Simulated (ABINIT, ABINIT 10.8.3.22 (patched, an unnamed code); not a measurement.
## BaO (Fm-3m): bands and cutoff in G0W0 with ABINIT

What does each rung of G0W0 on BaO (Fm-3m) cost, and what does it buy?

Method: LDA and many-body steps on it, plane waves, in ABINIT 10.8.3.22 (patched build).

The database entry behind the starting cell differs from later determinations by our own check (about 0.7 % short), so it need not match the best structure at ambient conditions.

**1. Starting point**

It takes space group Fm-3m (No. 225, cubic). Conventional cell: a = 5.500 Å, b = 5.500 Å, c = 5.500 Å, α = 90.00°, β = 90.00°, γ = 90.00°. Ba has 6 O at 2.75 Å nearest. Nearest to O lie 6 Ba at 2.75 Å. Farther neighbours and most contacts between anions are not listed.

Coordinates:

```cif
data_structure
_symmetry_space_group_name_H-M 'P 1'
_symmetry_Int_Tables_number 1
_cell_length_a 3.8891
_cell_length_b 3.8891
_cell_length_c 3.8891
_cell_angle_alpha 60.000
_cell_angle_beta 60.000
_cell_angle_gamma 60.000
_cell_volume 41.59
loop_
_atom_site_label
_atom_site_type_symbol
_atom_site_fract_x
_atom_site_fract_y
_atom_site_fract_z
_atom_site_occupancy
Ba1 Ba 0.00000 0.00000 0.00000 1
O2 O 0.50000 0.50000 0.50000 1
```

The cell and positions come from the Crystallography Open Database and are kept as given unless a step says otherwise. Spin-orbit coupling is left out unless a step names it.

**2. Empty states on the mesh, 4×4×4 mesh, 112 bands**

This step: ABINIT 10.8.3.22 (patched build); DFT, LDA, plane waves, norm-conserving pseudopotentials.

The sums over transitions need many empty states on a uniform mesh; this step solves for them.

The input, run.abi:

```
acell 3*1.0 Angstrom
rprim 
  -0.000000000000 2.750000000000 2.750000000000
  2.750000000000 -0.000000000000 2.750000000000
  2.750000000000 2.750000000000 -0.000000000000
ntypat 2
znucl 56 8
natom 2
typat 1 2
xred 
  0.000000000000 0.000000000000 0.000000000000
  0.500000000000 0.500000000000 0.500000000000
pp_dirpath "pseudos"
pseudos "Ba.upf, O.upf"
ecut 36
ngkpt 4 4 4
nshiftk 1
shiftk 0 0 0
kptopt 1
chksymbreak 0
iscf -2
irdden 1
istwfk *1
nband 112
nbdbuf 10
tolwfr 1e-09
nstep 60
prtvol 0
indata_prefix "in"
outdata_prefix "out"
tmpdata_prefix "tmp"
```

Started as:

```bash
$ abinit run.abi > log
```

Numbers of over 12 decimals in the logs are rounded to 6 here.

The program printed:

```text
.Version 10.8.3.22 of ABINIT. v10.8.2 released Aug 2026.

 Symmetries : space group Fm -3 m (#225); Bravais cF (face-center cubic)
[... echo of the input left out ...]
== DATASET  1 ==================================================================
-   mpi_nproc: 1, omp_nthreads: -1 (-1 if OMP is not activated)

--- !DatasetInfo
iteration_state: {dtset: 1, }
dimensions: {natom: 2, nkpt: 8, mband: 112, nsppol: 1, nspinor: 1, nspden: 1, mpw: 2914, }
cutoff_energies: {ecut:  36.0, pawecutdg:  -1.0, }
[...]
3.36207    3.36760    3.36760    3.36760    3.39364    3.39364    3.39364    3.39984
   3.39984    3.39984    3.50685    3.50685    3.52039    3.52039    3.52039    3.52162
 prteigrs : prtvol=0 or 1, do not print more k-points.

== END DATASET(S) ==============================================================
================================================================================

 -outvars: echo values of variables after computation  --------
            nband         112
             nkpt           8
          spgroup         225
 [... the other variables as echoed above ...]

 Calculation completed.
```

It took 55 s on 1 MPI rank of Arm Neoverse V1, shared host; peak memory 0.1 GiB.

Numbers from this step:

```yaml
gap: 1.801 eV
k_of_the_valence_top: 0.5, 0.5, 0
k_of_the_conduction_bottom: 0.5, 0.5, 0
least_direct_gap: 1.801 eV
k_points_computed: 8
lowest_point_of_the_top_converged_band_above_the_valence_top: 86.8993 eV
```

On this mesh the gap is 1.801 eV.

The density comes from a self-consistent run that is not shown.

**3. Screening, 4×4×4 mesh, 19 bands, screening to 62.6 eV**

The RPA dielectric matrix is built and inverted for each q.

This step: RPA screening on LDA, plane waves, norm-conserving pseudopotentials.

Edit run.abi of step 2 so:

```diff
@@ -20,10 +20,11 @@
 chksymbreak 0
-iscf -2
-irdden 1
 istwfk *1
-nband 112
-nbdbuf 10
-tolwfr 1e-09
-nstep 60
-prtvol 0
+occopt 1
+irdwfk 1
+optdriver 3
+nband 19
+ecuteps 2.3
+inclvkb 2
+awtr 1
+symchi 1
 indata_prefix "in"
```

Started as:

```bash
$ abinit run.abi > log
```

The program printed:

```text
.Version 10.8.3.22 of ABINIT. v10.8.2 released Aug 2026.

 Symmetries : space group Fm -3 m (#225); Bravais cF (face-center cubic)
[... echo of the input left out ...]
== DATASET  1 ==================================================================
-   mpi_nproc: 1, omp_nthreads: -1 (-1 if OMP is not activated)

--- !DatasetInfo
iteration_state: {dtset: 1, }
dimensions: {natom: 2, nkpt: 8, mband: 19, nsppol: 1, nspinor: 1, nspden: 1, mpw: 2914, }
cutoff_energies: {ecut:  36.0, pawecutdg:  -1.0, }
electrons: {nelect:   1.60000000E+01, charge:   0.00000000E+00, occopt:   1.00000000E+00, tsmear:   1.00000000E-02, }

 SCREENING: Calculation of the susceptibility and dielectric matrices

 Based on a program developped by R.W. Godby, V. Olevano, G. Onida, and L. Reining.
 Incorporated in ABINIT by V. Olevano, G.-M. Rignanese, and M. Torrent.
.Using double precision arithmetic ; gwpc =  8

[... cell and pseudopotentials left out ...]
--------------------------------------------------------------------------------

 ==== K-mesh for the wavefunctions ====
 Number of points in the irreducible wedge :     8
[... list of points left out ...]
 Together with 48 symmetry operations and time-reversal symmetry
 yields    64 points in the full Brillouin Zone.

 ==== Q-mesh for the screening function ====
 Number of points in the irreducible wedge :     8
[... list of points left out ...]
 Together with 48 symmetry operations and time-reversal symmetry
 yields    64 points in the full Brillouin Zone.

 setmesh: FFT mesh size selected  =    25x   25x   25
          total number of points  =        15625

 vcoul_init : cutoff-mode = AUXILIARY_FUNCTION
 q-points for optical limit:   1
     1)      0.000010    0.000020    0.000030

- screening: taking advantage of time-reversal symmetry
- Maximum band index for partially occupied states nbvw = 8
- Remaining bands to be divided among processors   nbcw = 11
- Number of bands treated by each node ~11

 Number of electrons calculated from density =   16.0000; Expected =   16.0000
 average of density, n =  0.057003
 r_s =    1.6119
 omega_plasma =   23.0305 [eV]

 calculating chi0 at frequencies [eV] :
  1    0.000000E+00    0.000000E+00
  2    0.000000E+00    2.303049E+01

--------------------------------------------------------------------------------
  q-point number  1        q = ( 0.000000, 0.000000, 0.000000) [r.l.u.]
--------------------------------------------------------------------------------
[... chi0 elements left out ...]
 For q-point:  0.000010 0.000020 0.000030
  dielectric constant =   4.3252
  dielectric constant without local fields =   4.7207

  Average fulfillment of the sum rule on Im[epsilon] for q-point    1 :     24.00  [%]
[... wings left out ...]
  q-point number  2        q = ( 0.250000, 0.000000, 0.000000) [r.l.u.]
--------------------------------------------------------------------------------
[... chi0 elements left out ...]
  Average fulfillment of the sum rule on Im[epsilon] for q-point    2 :     58.34  [%]

 [... 6 further q-points ...]
```

Run time: 5.4 s. Hardware: 1 MPI rank; peak memory 0.14 GiB.

This step gave:

```
ε∞ with local fields, on this mesh, along the program's q direction : 4.325
the same without local fields                                       : 4.721
plasma frequency                                                    : 23.03 eV
plane waves in the screening matrix                                 : 59
```

Local fields lower ε∞ by 8 %. On a Γ-centred mesh this coarse the value itself is usually too large, while a short band sum pulls it down.

**4. 19 bands, 62.6 eV**

The self-energy is evaluated for the states that the input lists, and the levels follow from it, in one-shot runs by the linearised quasiparticle equation.

This step: G0W0 on LDA, plane waves, norm-conserving pseudopotentials.

Edit run.abi of step 3 so:

```diff
@@ -23,8 +23,17 @@
 irdwfk 1
-optdriver 3
+optdriver 4
 nband 19
+gwcalctyp 0
+ecutsigx 36
+symsigma 1
+nkptgw 2
+kptgw 
+  0.5000000000 0.5000000000 0.0000000000
+  0.0000000000 0.0000000000 0.0000000000
+bdgw 
+  6 10
+  6 12
 ecuteps 2.3
-inclvkb 2
-awtr 1
-symchi 1
+irdscr 1
+ppmodel 1
 indata_prefix "in"
```

Started as:

```bash
$ abinit run.abi > log
```

The program printed:

```text
.Version 10.8.3.22 of ABINIT. v10.8.2 released Aug 2026.

 Symmetries : space group Fm -3 m (#225); Bravais cF (face-center cubic)
[... echo of the input left out ...]
== DATASET  1 ==================================================================
-   mpi_nproc: 1, omp_nthreads: -1 (-1 if OMP is not activated)

--- !DatasetInfo
iteration_state: {dtset: 1, }
dimensions: {natom: 2, nkpt: 8, mband: 19, nsppol: 1, nspinor: 1, nspden: 1, mpw: 2914, }
cutoff_energies: {ecut:  36.0, pawecutdg:  -1.0, }
electrons: {nelect:   1.60000000E+01, charge:   0.00000000E+00, occopt:   1.00000000E+00, tsmear:   1.00000000E-02, }

 SIGMA: Calculation of the GW corrections

 Based on a program developped by R.W. Godby, V. Olevano, G. Onida, and L. Reining.
 Incorporated in ABINIT by V. Olevano, G.-M. Rignanese, and M. Torrent.
.Using double precision arithmetic ; gwpc =  8

[... cell and pseudopotentials left out ...]
--------------------------------------------------------------------------------

 ==== K-mesh for the wavefunctions ====
 Number of points in the irreducible wedge :     8
[... list of points left out ...]
 Together with 48 symmetry operations and time-reversal symmetry
 yields    64 points in the full Brillouin Zone.

 ==== Q-mesh for screening function ====
 Number of points in the irreducible wedge :     8
[... list of points left out ...]
 Together with 48 symmetry operations and time-reversal symmetry
 yields    64 points in the full Brillouin Zone.

 vcoul_init : cutoff-mode = AUXILIARY_FUNCTION
 q-points for optical limit:   1
     1)      0.000010    0.000020    0.000030
 setmesh: FFT mesh size selected  =    40x   40x   40
          total number of points  =        64000

 Number of electrons calculated from density =   16.0000; Expected =   16.0000
 average of density, n =  0.057003
 r_s =    1.6119
 omega_plasma =   23.0305 [eV]

 === KS Band Gaps ===
  >>>> For spin  1
   Minimum direct gap =   1.8012 [eV], located at k-point      :   0.5000  0.5000  0.0000
   Fundamental gap    =   1.8012 [eV], Top of valence bands at :   0.5000  0.5000  0.0000
                                       Bottom of conduction at :   0.5000  0.5000  0.0000
 SIGMA fundamental parameters:
 PLASMON POLE MODEL  1
 number of plane-waves for SigmaX                 2891
 number of plane-waves for SigmaC and W             59
 number of plane-waves for wavefunctions          2891
 number of bands                                    19
 number of independent spin polarizations            1
 number of spinorial components                      1
 number of k-points in IBZ                           8
 number of q-points in IBZ                           8
 number of symmetry operations                      48
 number of k-points in BZ                           64
 number of q-points in BZ                           64
 number of frequencies for dSigma/dE                 9
 frequency step for dSigma/dE [eV]                0.25
 number of omega for Sigma on real axis              0
 max omega for Sigma on real axis  [eV]           0.00
 zcut for avoiding poles [eV]                     0.10

 EPSILON^-1 parameters (SCR file):
 dimension of the eps^-1 matrix on file             59
 dimension of the eps^-1 matrix used                59
 number of plane-waves for wavefunctions          2891
 number of bands                                    19
 number of q-points in IBZ                           8
 number of frequencies                               2
 number of real frequencies                          1
 number of imag frequencies                          1

 matrix elements of self-energy operator (all in [eV])

 Perturbative Calculation

--- !SelfEnergy_ee
iteration_state: {dtset: 1, }
kpoint     : [   0.500,    0.500,    0.000, ]
spin       : 1
KS_gap     :    1.801
QP_gap     :    3.377
Delta_QP_KS:    1.576
data: !SigmaeeData |
     Band     E0 <VxcDFT>   SigX SigC(E0)      Z dSigC/dE  Sig(E)    E-E0       E
        6   5.226 -18.429 -23.463   4.960   0.767  -0.304 -18.486  -0.057   5.170
        7   5.226 -18.429 -23.463   4.960   0.767  -0.304 -18.486  -0.057   5.170
        8   5.446 -18.417 -23.293   4.808   0.773  -0.294 -18.469  -0.052   5.395
        9   7.248  -9.085  -4.483  -2.814   0.852  -0.173  -7.561   1.524   8.771
       10  11.511 -11.877  -6.696  -2.743   0.848  -0.180  -9.810   2.067  13.579

--- !SelfEnergy_ee
iteration_state: {dtset: 1, }
kpoint     : [   0.000,    0.000,    0.000, ]
spin       : 1
KS_gap     :    3.878
QP_gap     :    5.429
Delta_QP_KS:    1.551
data: !SigmaeeData |
     Band     E0 <VxcDFT>   SigX SigC(E0)      Z dSigC/dE  Sig(E)    E-E0       E
        6   4.993 -18.277 -23.455   5.088   0.763  -0.311 -18.346  -0.069   4.924
[...]
10  10.087 -10.115  -4.929  -2.893   0.850  -0.176  -8.165   1.950  12.037
       11  10.087 -10.115  -4.929  -2.893   0.850  -0.176  -8.165   1.950  12.037
       12  10.087 -10.115  -4.929  -2.893   0.850  -0.176  -8.165   1.950  12.037

== END DATASET(S) ==============================================================
================================================================================

 -outvars: echo values of variables after computation  --------
           etotal      0.0000000000E+00
            nband          19
             nkpt           8
          spgroup         225
 [... the other variables as echoed above ...]

 Calculation completed.
```

It took 3.7 s on 1 MPI rank; peak memory 0.18 GiB.

This step gave:

```yaml
g0w0_gap_on_the_points_computed: 3.376 eV
starting_gap_on_the_mesh: 1.801 eV
k_of_the_valence_top: 0.5, 0.5, 0
k_of_the_conduction_bottom: 0.5, 0.5, 0
z_at_the_valence_top: 0.773
z_at_the_conduction_bottom: 0.852
least_direct_g0w0_gap_on_the_computed_points: 3.376 eV
```

The gap on the mesh goes from 1.80 eV to 3.38 eV, a correction of +1.57 eV.

**5. Screening, 4×4×4 mesh, 46 bands, screening to 114.3 eV**

This step: RPA screening on LDA, plane waves, norm-conserving pseudopotentials.

Edit run.abi of step 4 so:

```diff
@@ -23,17 +23,8 @@
 irdwfk 1
-optdriver 4
-nband 19
-gwcalctyp 0
-ecutsigx 36
-symsigma 1
-nkptgw 2
-kptgw 
-  0.5000000000 0.5000000000 0.0000000000
-  0.0000000000 0.0000000000 0.0000000000
-bdgw 
-  6 10
-  6 12
-ecuteps 2.3
-irdscr 1
-ppmodel 1
+optdriver 3
+nband 46
+ecuteps 4.2
+inclvkb 2
+awtr 1
+symchi 1
 indata_prefix "in"
```

Started as:

```bash
$ abinit run.abi > log
```

The program printed:

```text
.Version 10.8.3.22 of ABINIT. v10.8.2 released Aug 2026.

 Symmetries : space group Fm -3 m (#225); Bravais cF (face-center cubic)
[... echo of the input left out ...]
== DATASET  1 ==================================================================
-   mpi_nproc: 1, omp_nthreads: -1 (-1 if OMP is not activated)

--- !DatasetInfo
iteration_state: {dtset: 1, }
dimensions: {natom: 2, nkpt: 8, mband: 46, nsppol: 1, nspinor: 1, nspden: 1, mpw: 2914, }
cutoff_energies: {ecut:  36.0, pawecutdg:  -1.0, }
electrons: {nelect:   1.60000000E+01, charge:   0.00000000E+00, occopt:   1.00000000E+00, tsmear:   1.00000000E-02, }

 SCREENING: Calculation of the susceptibility and dielectric matrices

 Based on a program developped by R.W. Godby, V. Olevano, G. Onida, and L. Reining.
 Incorporated in ABINIT by V. Olevano, G.-M. Rignanese, and M. Torrent.
.Using double precision arithmetic ; gwpc =  8

[... cell and pseudopotentials left out ...]
--------------------------------------------------------------------------------

 ==== K-mesh for the wavefunctions ====
 Number of points in the irreducible wedge :     8
[... list of points left out ...]
 Together with 48 symmetry operations and time-reversal symmetry
 yields    64 points in the full Brillouin Zone.

 ==== Q-mesh for the screening function ====
 Number of points in the irreducible wedge :     8
[... list of points left out ...]
 Together with 48 symmetry operations and time-reversal symmetry
 yields    64 points in the full Brillouin Zone.

 setmesh: FFT mesh size selected  =    27x   27x   27
          total number of points  =        19683

 vcoul_init : cutoff-mode = AUXILIARY_FUNCTION
 q-points for optical limit:   1
     1)      0.000010    0.000020    0.000030

- screening: taking advantage of time-reversal symmetry
- Maximum band index for partially occupied states nbvw = 8
- Remaining bands to be divided among processors   nbcw = 38
- Number of bands treated by each node ~38

 Number of electrons calculated from density =   16.0000; Expected =   16.0000
 average of density, n =  0.057003
 r_s =    1.6119
 omega_plasma =   23.0305 [eV]

 calculating chi0 at frequencies [eV] :
  1    0.000000E+00    0.000000E+00
  2    0.000000E+00    2.303049E+01

--------------------------------------------------------------------------------
  q-point number  1        q = ( 0.000000, 0.000000, 0.000000) [r.l.u.]
--------------------------------------------------------------------------------
[... chi0 elements left out ...]
 For q-point:  0.000010 0.000020 0.000030
  dielectric constant =   4.3463
  dielectric constant without local fields =   4.8213

  Average fulfillment of the sum rule on Im[epsilon] for q-point    1 :     60.02  [%]
[... wings left out ...]
  q-point number  2        q = ( 0.250000, 0.000000, 0.000000) [r.l.u.]
--------------------------------------------------------------------------------
[... chi0 elements left out ...]
  Average fulfillment of the sum rule on Im[epsilon] for q-point    2 :     80.40  [%]

 [... 6 further q-points ...]
```

Run time: 18 s. Hardware: 1 MPI rank; peak memory 0.2 GiB.

Numbers from this step:

```
ε∞ with local fields, on this mesh, along the program's q direction : 4.346
the same without local fields                                       : 4.821
plasma frequency                                                    : 23.03 eV
plane waves in the screening matrix                                 : 113
```

[end of part 1 of 2]

[Paths, hosts, dates, memory and timing lines, banners, echoed tables and standing remarks are left out of the program output.]

[Logs are printed without paths, hosts, clocks, repeated set-up lines and the standing remarks that a program may print on its own settings, such as how far it seeks lower states.]

[Runs of the session that timed out or met a known fault of the program may be left out.]

[Hosts, paths, dates, database ids (printed as entryN), source tags and the programs' standing remarks are cut or masked in the printed files.]

[G0W0 gaps are taken among the corrected bands and points alone; a level outside them can change the order at an edge.]

[Where the unnamed code stands beside ABINIT at settings called matched, ABINIT's density can come from a denser mesh and the files from another edition; pairs whose starting gaps differed by over 0.03 eV were left out, so agreement reads better than it is.]
